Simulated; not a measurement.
# Dielectric function and optical constants of HfS2

What colour and refractive index does HfS2 have at this level of theory?

Main program and level: unnamed code; DFT, LDA, plane-wave PAW, default files, scalar-relativistic, independent-particle optical response without local fields.

**Measured values to reproduce.**

“Stress-Tuned Optical Transitions in Layered 1T-MX2 (M= Hf, Zr, Sn; X= S, Se) Crystals” (2022, arxiv:2210.12074) quotes from earlier work for HfS2, 1T octahedral layered (bulk crystal): band gap (fundamental indirect gap, quoted from earlier experiment) 1.96 eV [Literature value; other experiments cited in the same table give 1.80 and 1.87 eV.].

Most raw output is cut from this account.

## (1) The starting structure

The structure is trigonal, space group P-3m1 (No. 164). Conventional cell: a = 3.640 Å, b = 3.640 Å, c = 6.056 Å, α = 90.00°, β = 90.00°, γ = 120.00°. Nearest to Hf lie 6 S at 2.54 Å. S has 3 Hf at 2.54 Å nearest. Farther neighbours and most contacts between anions are not listed.

## (2) Ground state and bands

The self-consistent density comes first; it also tells whether there is a gap, which decides the occupations and the need for a Drude term.

This step: DFT, LDA, plane-wave PAW, default files, scalar-relativistic, ground state.

input.yaml reads:

```yaml
crystal:
  lattice:
    - [3.63966418, 0.0, 0.0]
    - [-1.81983209, 3.1520416411, 0.0]
    - [0.0, 0.0, 6.05556247]
  atoms:
    - { symbol: Hf, position: [0.0, 0.0, 0.0] }
    - { symbol: S, position: [0.3333333333, 0.6666666667, 0.23604795] }
    - { symbol: S, position: [0.6666666667, 0.3333333333, 0.76395205] }
kpoints:
  mp_grid: { grid: [8, 8, 4] }
  band_path:
    path:
      - [[0.0, 0.0, 0.0], [0.5, 0.0, 0.0], [0.33333333, 0.33333333, 0.0], [0.0, 0.0, 0.0], [0.0, 0.0, 0.5], [0.5, 0.0, 0.5], [0.33333333, 0.33333333, 0.5], [0.0, 0.0, 0.5]]
      - [[0.5, 0.0, 0.5], [0.5, 0.0, 0.0]]
      - [[0.33333333, 0.33333333, 0.0], [0.33333333, 0.33333333, 0.5]]
    npoints: 5
scf:
  occupations: { method: fermi_dirac, width: 0.05 }
  n_extra_bands: 7
hamiltonian:
  xc: lda
  pseudopotentials: { kind: paw }
output:
  forces: true
  stress: true
  populations: true
  write_bands: true
```

Started as:

```bash
dft run input.yaml --threads 4 --pin off --max-ram 8192MiB --backend cpu --events-out ev --progress --plain --runs-dir out
```

Elapsed: 3.5 s, on 4 threads of Intel Xeon at 2.50GHz (Skylake/Cascade Lake), shared host; peak memory 0.42 GiB; 11 s of CPU time.

Read-outs, printed or worked out from the files:

* free energy: -17220.6137 eV
* Fermi energy: 8.718 eV
* gap by band count: 1.021 eV
* electrons: 38
* symmetry operations: 12
* pressure: -3.924 GPa
* volume: 69.47 Å³
* gap on the path: 1.017 eV
* least direct gap on the path: 1.828 eV

There is a gap, 1.02 eV on the path, so no carriers' term is needed. The cell is left with a pressure of -3.9 GPa and forces up to 0.21 eV/Å, as it stands unrelaxed at this level.

Electronic bands along the path, in eV, zero at the Fermi level; v1 is the highest filled band, c1 the lowest empty one:

```
          point     v4     v3     v2     v1    c1    c2    c3    c4
              Γ  -3.32  -0.59  -0.55  -0.55  1.33  1.33  2.00  4.66
0.60 of the way  -3.53  -2.99  -1.66  -1.24  0.89  2.82  3.09  5.12
              M  -3.00  -2.97  -2.31  -1.76  0.65  3.35  3.35  5.62
0.40 of the way  -2.94  -2.83  -2.50  -2.17  1.31  3.15  3.22  5.15
              K  -4.03  -2.58  -2.58  -2.17  1.91  3.07  3.07  5.04
0.40 of the way  -3.60  -2.98  -2.45  -1.33  1.66  2.39  3.49  4.29
              Γ  -3.32  -0.59  -0.55  -0.55  1.33  1.33  2.00  4.66
0.40 of the way  -3.31  -1.14  -0.58  -0.58  1.32  1.32  2.13  5.07
              A  -3.29  -2.20  -0.64  -0.64  1.30  1.30  2.25  5.29
0.60 of the way  -3.03  -2.79  -1.60  -1.33  0.77  2.88  3.23  4.70
              L  -3.11  -2.85  -1.58  -1.43  0.50  3.34  3.39  5.11
0.40 of the way  -3.00  -2.92  -2.21  -1.61  1.06  3.21  3.23  4.98
              H  -4.18  -2.59  -2.30  -2.30  2.08  2.76  2.76  5.58
0.60 of the way  -3.17  -2.44  -1.85  -1.25  1.71  1.77  3.35  4.34
              A  -3.29  -2.20  -0.64  -0.64  1.30  1.30  2.25  5.29
      jump to L  -3.11  -2.85  -1.58  -1.43  0.50  3.34  3.39  5.11
0.60 of the way  -3.05  -2.90  -1.98  -1.70  0.62  3.35  3.36  5.25
              M  -3.00  -2.97  -2.31  -1.76  0.65  3.35  3.35  5.62
      jump to K  -4.03  -2.58  -2.58  -2.17  1.91  3.07  3.07  5.04
0.60 of the way  -4.13  -2.44  -2.40  -2.40  2.02  2.86  2.86  5.38
              H  -4.18  -2.59  -2.30  -2.30  2.08  2.76  2.76  5.58
```

## (3) Spectrum

With the density converged, the vertical transitions are summed over the zone.

This step: DFT, LDA, plane-wave PAW, default files, scalar-relativistic, independent-particle optical response without local fields.

input.yaml, the sections that differ from step 2:

```yaml
kpoints:
  mp_grid: { grid: [8, 8, 4] }
scf:
  occupations: { method: fixed }
output:
  optics:
    e_range: [0, 14]
    de: 0.05
    sigma: 0.1
    nscf_kmesh: { grid: [9, 9, 4] }
    bands: { spectra_wanted_up_to: 14 }
# crystal, hamiltonian: as in step 2
```

Elapsed: 77 s, on 4 threads; peak memory 0.94 GiB.

Read-outs, printed or worked out from the files:

```
electronic dielectric constant ε∞, mean over x, y and z (by symmetry where fewer were run)                                                          : 10.13
absorption onset, first axis (α over 10⁴ cm⁻¹, or the direct gap if that lies higher)                                                               : 1.827 eV
main peak of Im epsilon, first axis                                                                                                                 : 2.475 eV
photocurrent from vertical transitions in a film 500 nm thick on a perfect mirror (two passes), AM1.5G, no front reflection, all carriers collected : 18.90 mA/cm²
least direct gap on the mesh                                                                                                                        : 1.827 eV
bands summed                                                                                                                                        : 42
spectra valid up to                                                                                                                                 : 20.03 eV
program's estimate of the k-sum error in Im epsilon                                                                                                 : 0.11 %
electrons in the f-sum                                                                                                                              : 21.21
```

Table of Im ε by photon energy; read off at these points:

```
photon energy (eV)  E ∥ x or y   E ∥ z
             1.500      9.8e-5  2.7e-4
             1.750       0.554    1.28
             2.000        8.28    6.11
             2.050        9.79    6.17
             2.250        18.6    5.23
             2.450        30.8    4.31
             2.500        30.8    4.19
             2.750        15.5    4.59
             3.000        8.80    4.04
             3.250        5.46    3.48
             3.500        3.71    3.59
             3.750        3.08    3.91
             4.000        3.15    3.59
             4.250        4.08    3.14
             4.500        5.68    2.89
             4.750        4.32    3.81
             5.000        7.33    4.80
             5.250        8.78    5.93
             5.500        10.4    6.79
             5.750        8.98    8.13
             6.000        10.1    8.40
             6.100        10.9    8.10
             6.250        9.74    7.35
             6.500        9.15    6.82
             6.750        8.23    7.16
             7.000        7.50    7.47
             7.250        6.28    7.59
             7.500        4.90    7.51
             7.750        4.40    6.77
             8.000        5.31    7.93
             8.250        4.92    7.62
             8.450        4.51    8.98
             8.500        4.36    8.89
             8.750        3.76    8.00
             9.000        3.70    6.47
             9.250        3.62    4.88
             9.500        3.69    4.43
             9.750        3.82    2.99
            10.000        3.50    2.26
            10.250        2.86    2.35
            10.500        2.48    2.20
            10.750        2.09    2.20
            11.000        1.68    2.06
            11.250        1.61    1.90
            11.500        1.81    1.77
            11.750        1.87    1.58
            12.000        1.89    1.84
            12.250        2.19    2.14
            12.500        1.88    2.07
            12.750        2.11    2.35
            13.000        2.01    2.25
            13.250        2.06    2.42
            13.500        1.84    3.18
            13.750        1.78    2.54
            14.000        1.68    1.81
```

The Re ε by photon energy:

```
photon energy (eV)  E ∥ x or y     E ∥ z
               0.0        11.4      7.58
               0.5        11.7      7.71
               1.0        12.7      8.16
               1.5        15.5      9.51
               2.0        24.0      10.2
               2.5        6.61      6.89
               3.0       -2.92      5.81
               3.5        1.15      6.15
               4.0        4.65      5.69
               4.5        5.20      6.66
               5.0        7.85      7.84
               5.5        4.93      7.38
               6.0        3.26      4.34
               6.5      -0.294      3.42
               7.0       -2.02      2.71
               7.5       -1.72      1.64
               8.0      -0.512      1.38
               8.5       -1.59    -0.640
               9.0       -1.13     -3.79
               9.5      -0.924     -3.31
              10.0       -1.60     -2.03
              10.5       -1.59     -1.29
              11.0       -1.17     -1.08
              11.5      -0.406    -0.701
              12.0      -0.208    0.0388
              12.5      -0.423  -0.00145
              13.0      -0.497    -0.185
              13.5      -0.769    -0.825
              14.0      -0.839     -1.46
```

Refractive index n and extinction k against photon energy:

```
photon energy (eV)  n, E ∥ x or y  k, E ∥ x or y  n, E ∥ z  k, E ∥ z
               0.0           3.38              0      2.75         0
               0.5           3.42              0      2.78         0
               1.0           3.56              0      2.86         0
               1.5           3.94         1.2e-5      3.08    4.4e-5
               2.0           4.97          0.833      3.32     0.921
               2.5           4.37           3.53      2.73     0.766
               3.0           1.78           2.47      2.54     0.796
               3.5           1.59           1.17      2.58     0.697
               4.0           2.27          0.695      2.49     0.721
               4.5           2.54           1.12      2.64     0.549
               5.0           3.05           1.20      2.92     0.822
               5.5           2.86           1.81      2.95      1.15
               6.0           2.64           1.92      2.63      1.60
               6.5           2.11           2.17      2.35      1.45
               7.0           1.70           2.21      2.31      1.62
               7.5           1.32           1.86      2.16      1.74
               8.0           1.55           1.71      2.17      1.83
               8.5           1.23           1.77      2.03      2.19
               9.0           1.17           1.58      1.36      2.38
               9.5           1.20           1.54      1.05      2.10
              10.0           1.06           1.65     0.709      1.59
              10.5          0.825           1.51     0.794      1.39
              11.0          0.662           1.27     0.788      1.30
              11.5          0.851           1.06     0.776      1.14
              12.0          0.919           1.03     0.968     0.948
              12.5          0.867           1.08      1.02      1.02
              13.0          0.886           1.13      1.02      1.11
              13.5          0.783           1.18      1.11      1.43
              14.0          0.720           1.17     0.658      1.37
```

Table of reflectivity at normal incidence by photon energy; read off at these points:

```
photon energy (eV)  E ∥ x or y (%)  E ∥ z (%)
             0.000            29.5       21.8
             0.250            29.6       21.9
             0.500            30.0       22.1
             0.750            30.6       22.5
             1.000            31.6       23.2
             1.250            33.1       24.2
             1.500            35.4       26.0
             1.750            40.0       30.9
             1.900            44.0       32.7
             2.000            45.3       31.9
             2.250            50.1       27.2
             2.500            57.7       24.7
             2.650            59.5       25.4
             2.750            57.3       24.9
             3.000            48.5       22.8
             3.250            36.3       21.9
             3.500            21.2       22.4
             3.750            16.3       22.8
             4.000            18.7       21.6
             4.250            23.6       21.0
             4.500            26.3       22.1
             4.750            25.0       25.0
             5.000            31.6       27.2
             5.250            33.8       28.7
             5.500            37.1       30.3
             5.750            35.3       32.4
             6.000            37.6       33.1
             6.250            40.8       31.1
             6.500            41.4       29.5
             6.750            41.2       30.3
             7.000            44.2       31.9
             7.250            43.6       32.4
             7.500            40.3       33.6
             7.750            35.2       31.3
             8.000            34.2       35.2
             8.250            38.7       34.8
             8.500            39.1       41.8
             8.550            39.2       42.7
             8.750            35.3       43.0
             9.000            35.1       51.5
             9.250            32.1       46.6
             9.500            33.4       51.2
             9.750            35.2       55.2
             9.800            36.2       55.4
            10.000            39.2       48.0
            10.250            42.5       42.2
            10.500            41.0       38.3
            10.750            42.4       34.9
            11.000            39.3       35.6
            11.250            31.3       32.2
            11.500            25.3       30.4
            11.750            26.1       24.3
            12.000            22.4       18.9
            12.250            26.1       22.5
            12.350            27.6       22.1
            12.500            25.6       20.3
            12.750            25.5       22.1
            13.000            26.8       23.1
            13.250            28.6       20.7
            13.500            31.3       31.8
            13.750            30.1       37.8
            14.000            33.3       43.2
```

Values under 1 per cm are given as 1. The absorption coefficient by photon energy:

```
photon energy (eV)  E ∥ x or y (1/cm)  E ∥ z (1/cm)
             0.000                  1             1
             0.500                  1             1
             1.000                  1             1
             1.500               1.90          6.67
             2.000              1.7e5         1.9e5
             2.500              8.9e5         1.9e5
             3.000              7.5e5         2.4e5
             3.500              4.1e5         2.5e5
             4.000              2.8e5         2.9e5
             4.500              5.1e5         2.5e5
             5.000              6.1e5         4.2e5
             5.500              1.0e6         6.4e5
             6.000              1.2e6         9.7e5
             6.500              1.4e6         9.6e5
             7.000              1.6e6         1.1e6
             7.500              1.4e6         1.3e6
             8.000              1.4e6         1.5e6
             8.500              1.5e6         1.9e6
             9.000              1.4e6         2.2e6
             9.500              1.5e6         2.0e6
            10.000              1.7e6         1.6e6
            10.500              1.6e6         1.5e6
            11.000              1.4e6         1.5e6
            11.500              1.2e6         1.3e6
            12.000              1.2e6         1.2e6
            12.500              1.4e6         1.3e6
            13.000              1.5e6         1.5e6
            13.500              1.6e6         2.0e6
            14.000              1.7e6         2.0e6
```

Optical constants at common wavelengths, from n + ik = √ε:

```
wavelength (nm)  n xy   k xy  R (%) xy     1/α xy   n z    k z  R (%) z      1/α z
           1064  3.65  0.000      32.5  over 1 mm  2.90  0.000     23.8  over 1 mm
            633  4.95  0.692      44.9      73 nm  3.43  0.834     32.5      60 nm
            532  5.21  2.307      52.5      18 nm  2.77  0.871     26.0      49 nm
            450  2.34  3.267      57.1      11 nm  2.68  0.855     24.9      42 nm
            365  1.52  1.412      27.1      21 nm  2.57  0.693     22.3      42 nm
            308  2.30  0.692      19.1      35 nm  2.49  0.713     21.5      34 nm
            193  2.18  2.139      40.6     7.2 nm  2.35  1.471     29.8      10 nm
```

Rows near the edge hang on the gap, which this functional as a rule makes too small, and phonon-assisted absorption is left out.

At 1064 nm the birefringence n(z) − n(x) is -0.746: the crystal is uniaxial negative at this level.

The f-sum over the summed bands holds 21.2 of the cell's 38 electrons outside the frozen cores, 22 of which lie in bands more than 12 eV below the Fermi level, whose transitions come at higher energies. Up to 14 eV the strength has a mean oscillator energy of 5.1 eV, well above the main peak, so higher transitions carry much of it.

## (4) Summary of results

```json
{"gap on the path": "1.02 eV", "least direct gap on the path": "1.83 eV", "electronic dielectric constant ε∞, mean over x, y and z (by symmetry where fewer were run) (independent particles)": "10.1", "absorption onset, first axis (α over 10⁴ cm⁻¹, or the direct gap if that lies higher)": "1.83 eV", "main peak of Im epsilon, first axis": "2.47 eV", "photocurrent from vertical transitions in a film 500 nm thick on a perfect mirror (two passes), AM1.5G, no front reflection, all carriers collected": "18.9 mA/cm²"}
```

What this shows: At this level (LDA, independent particles) HfS2 has a mean ε∞ = 10.1 and n = 3.49 at 1550 nm (E ∥ x); absorption sets in near 1.8 eV, and Im ε peaks at 2.5 eV (E ∥ x). The gap is indirect (1.02 eV), so absorption without phonons can begin only at the direct gap of 1.83 eV. Lines 0.1 eV wide carry a tail of absorption under the direct gap, past the threshold already at 1.74 eV. Absorption passes 10⁴ cm⁻¹ from the direct gap on, 1.83 eV, inside the visible range. Distinct maxima of Im ε, read by a parabola through the highest points, lie at 2.47 eV (31), 4.47 eV (5.8), 5.55 eV (11) and 6.10 eV (11) for E ∥ x or y. The f-sum over the summed bands holds 21.2 of the cell's 38 electrons outside the frozen cores, 22 of which lie in bands more than 12 eV below the Fermi level, whose transitions come at higher energies. Up to 14 eV the strength has a mean oscillator energy of 5.1 eV, well above the main peak, so higher transitions carry much of it. At 1064 nm the birefringence n(z) − n(x) is -0.746: the crystal is uniaxial negative at this level. Excitons and phonon-assisted transitions are missing, and so are local fields; LDA gaps are as a rule too small, which pulls the onset down and ε∞ up. In the base run ε includes the program's bounded estimate of what the bands above those summed add. Spin-orbit coupling is left out although heavy atoms are present.

Computed beside measured:

| quantity | measured | LDA |
| --- | --- | --- |
| band gap (least gap) (eV) | 1.96 | 1.02 (-0.94 eV) |

Measured values from arxiv:2210.12074 (2022).

**Verdict.** The band gap is off by -0.94 eV. Local and semilocal functionals usually give gaps below the measured ones. Spin-orbit coupling, left out here, can change the gap with such heavy elements. Zero-point and thermal motion shift the measured gap. No cell relaxation is part of this session.

[Logs are printed without paths, hosts, clocks, repeated set-up lines and the standing remarks that a program may print on its own settings, such as how far it seeks lower states.]

[Hosts, paths, dates, database ids (printed as entryN), source tags and the programs' standing remarks are cut or masked in the printed files.]
